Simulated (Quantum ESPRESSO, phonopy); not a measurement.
# AlP: B_T against temperature, fitted and tested on a withheld row

The database entry behind the starting cell differs from later determinations by our own check (0.1 to 0.3 % short, probably kX units), so it need not match the best structure at ambient conditions.

System: AlP, 1 Al and 1 P in the cell, space group F-43m. Cell as run: a = 3.841, b = 3.841, c = 3.841 Å, angles 60.0, 60.0, 60.0°, 2 atoms. From the study “Grüneisen parameters and expansion of AlP (F-43m)”.

Method: DFT LDA, scalar-relativistic, plane waves, GBRV ultrasoft pseudopotentials (Quantum ESPRESSO 7.5). Settings shared by all rows: cutoff 40 Ry.

Phonopy-qha, vinet fit of F(V) at each temperature; no electronic free energy.

Results; the value marked ? is withheld:

| temperature (K) | B_T (GPa) |
| --- | --- |
| 100 | 88.44 |
| 150 | 88.15 |
| 200 | 87.75 |
| 250 | 87.31 |
| 300 | 86.85 |
| 350 | 86.36 |
| 400 | 85.87 |
| 450 | 85.37 |
| 500 | ? |
| 550 | 84.35 |
| 600 | 83.84 |
| 650 | 83.32 |
| 700 | 82.80 |
| 750 | 82.28 |
| 800 | 81.76 |
| 850 | 81.23 |

**Question.** Choose a law, fit it, and give the withheld B_T (temperature = 500 K).

**Law.** Once most modes are excited, both the growth of the volume and the vibrations' own part of the curvature go almost in proportion to T, so B_T is close to a straight line. Only rows from 300 K up are used. In symbols, B_T = c0 + c1 τ, τ = T/100 K, with B_T in GPa.

**Fit.** Least squares on 11 rows: the means are 5.81818 for τ and 84.0027 for the value; the sums about the means are Sxx = 35.1364 and Sxy = -35.9395. So c1 = Sxy/Sxx = -1.0229 and c0 = 84.0027 − c1 × 5.81818 = 89.9539.

| temperature (K) | τ | computed | fit | computed − fit |
| --- | --- | --- | --- | --- |
| 300 | 3 | 86.85 | 86.885 | -0.035 |
| 350 | 3.5 | 86.36 | 86.374 | -0.014 |
| 400 | 4 | 85.87 | 85.862 | 0.008 |
| 450 | 4.5 | 85.37 | 85.351 | 0.019 |
| 550 | 5.5 | 84.35 | 84.328 | 0.022 |
| 600 | 6 | 83.84 | 83.817 | 0.023 |
| 650 | 6.5 | 83.32 | 83.305 | 0.015 |
| 700 | 7 | 82.80 | 82.794 | 0.006 |
| 750 | 7.5 | 82.28 | 82.282 | -0.002 |
| 800 | 8 | 81.76 | 81.771 | -0.011 |
| 850 | 8.5 | 81.23 | 81.259 | -0.029 |

The modulus falls by 1.02 GPa for each 100 K, 1.2 % of its value at 300 K.

**Prediction.** At temperature = 500 K, τ = 5, so the law predicts 84.839 GPa. The computed value is 84.86 GPa, 0.021 above the prediction (under 0.1 % of it). The row lies between fitted rows, so this is an interpolation. The miss is about equal to the rms residual of the fit, 0.019.

Measured cost of this study's runs, whether or not they are used above (LDA, AlP, cutoff 40 Ry), on shared hosts:

| program | run | atoms | k-mesh | supercell | hardware | runs | wall time |
| --- | --- | --- | --- | --- | --- | --- | --- |
| Quantum ESPRESSO's pw.x | SCF | 2 | 6×6×6 | – | 8 MPI ranks of Arm Neoverse V2 | 1 | 1.2 s |
| Quantum ESPRESSO's pw.x | cell relaxation | 2 | 8×8×8 | – | 8 MPI ranks of Arm Neoverse V2 | 1 | 3.9 s |
| Quantum ESPRESSO's pw.x | SCF | 2 | 8×8×8 | – | 8 MPI ranks of Arm Neoverse V2 | 6 | 1.6 to 1.7 s each |
| Quantum ESPRESSO's ph.x | phonons by linear response | 2 | 8×8×8 | – | 8 MPI ranks of Arm Neoverse V2 | 6 | 13 to 15 s each |
| Quantum ESPRESSO's pw.x | SCF | 54 in the unit cell | 2×2×2 | 3×3×3 | 4 MPI ranks of Arm Neoverse V2 | 7 | 9.6 to 10 min each |

Each time is that of one step. Some steps read the files of earlier runs, which need not all be listed here.

[Hosts, paths, dates, database ids (printed as entryN), source tags and the programs' standing remarks are cut or masked in the printed files.]

[A step with changed settings may run another functional than the one named; its input shows which.]

[Pressures of single members of a volume series are the stress at the run's cutoff; with an incomplete basis they can lie off −dE/dV of the same runs, and they are not shown converged.]
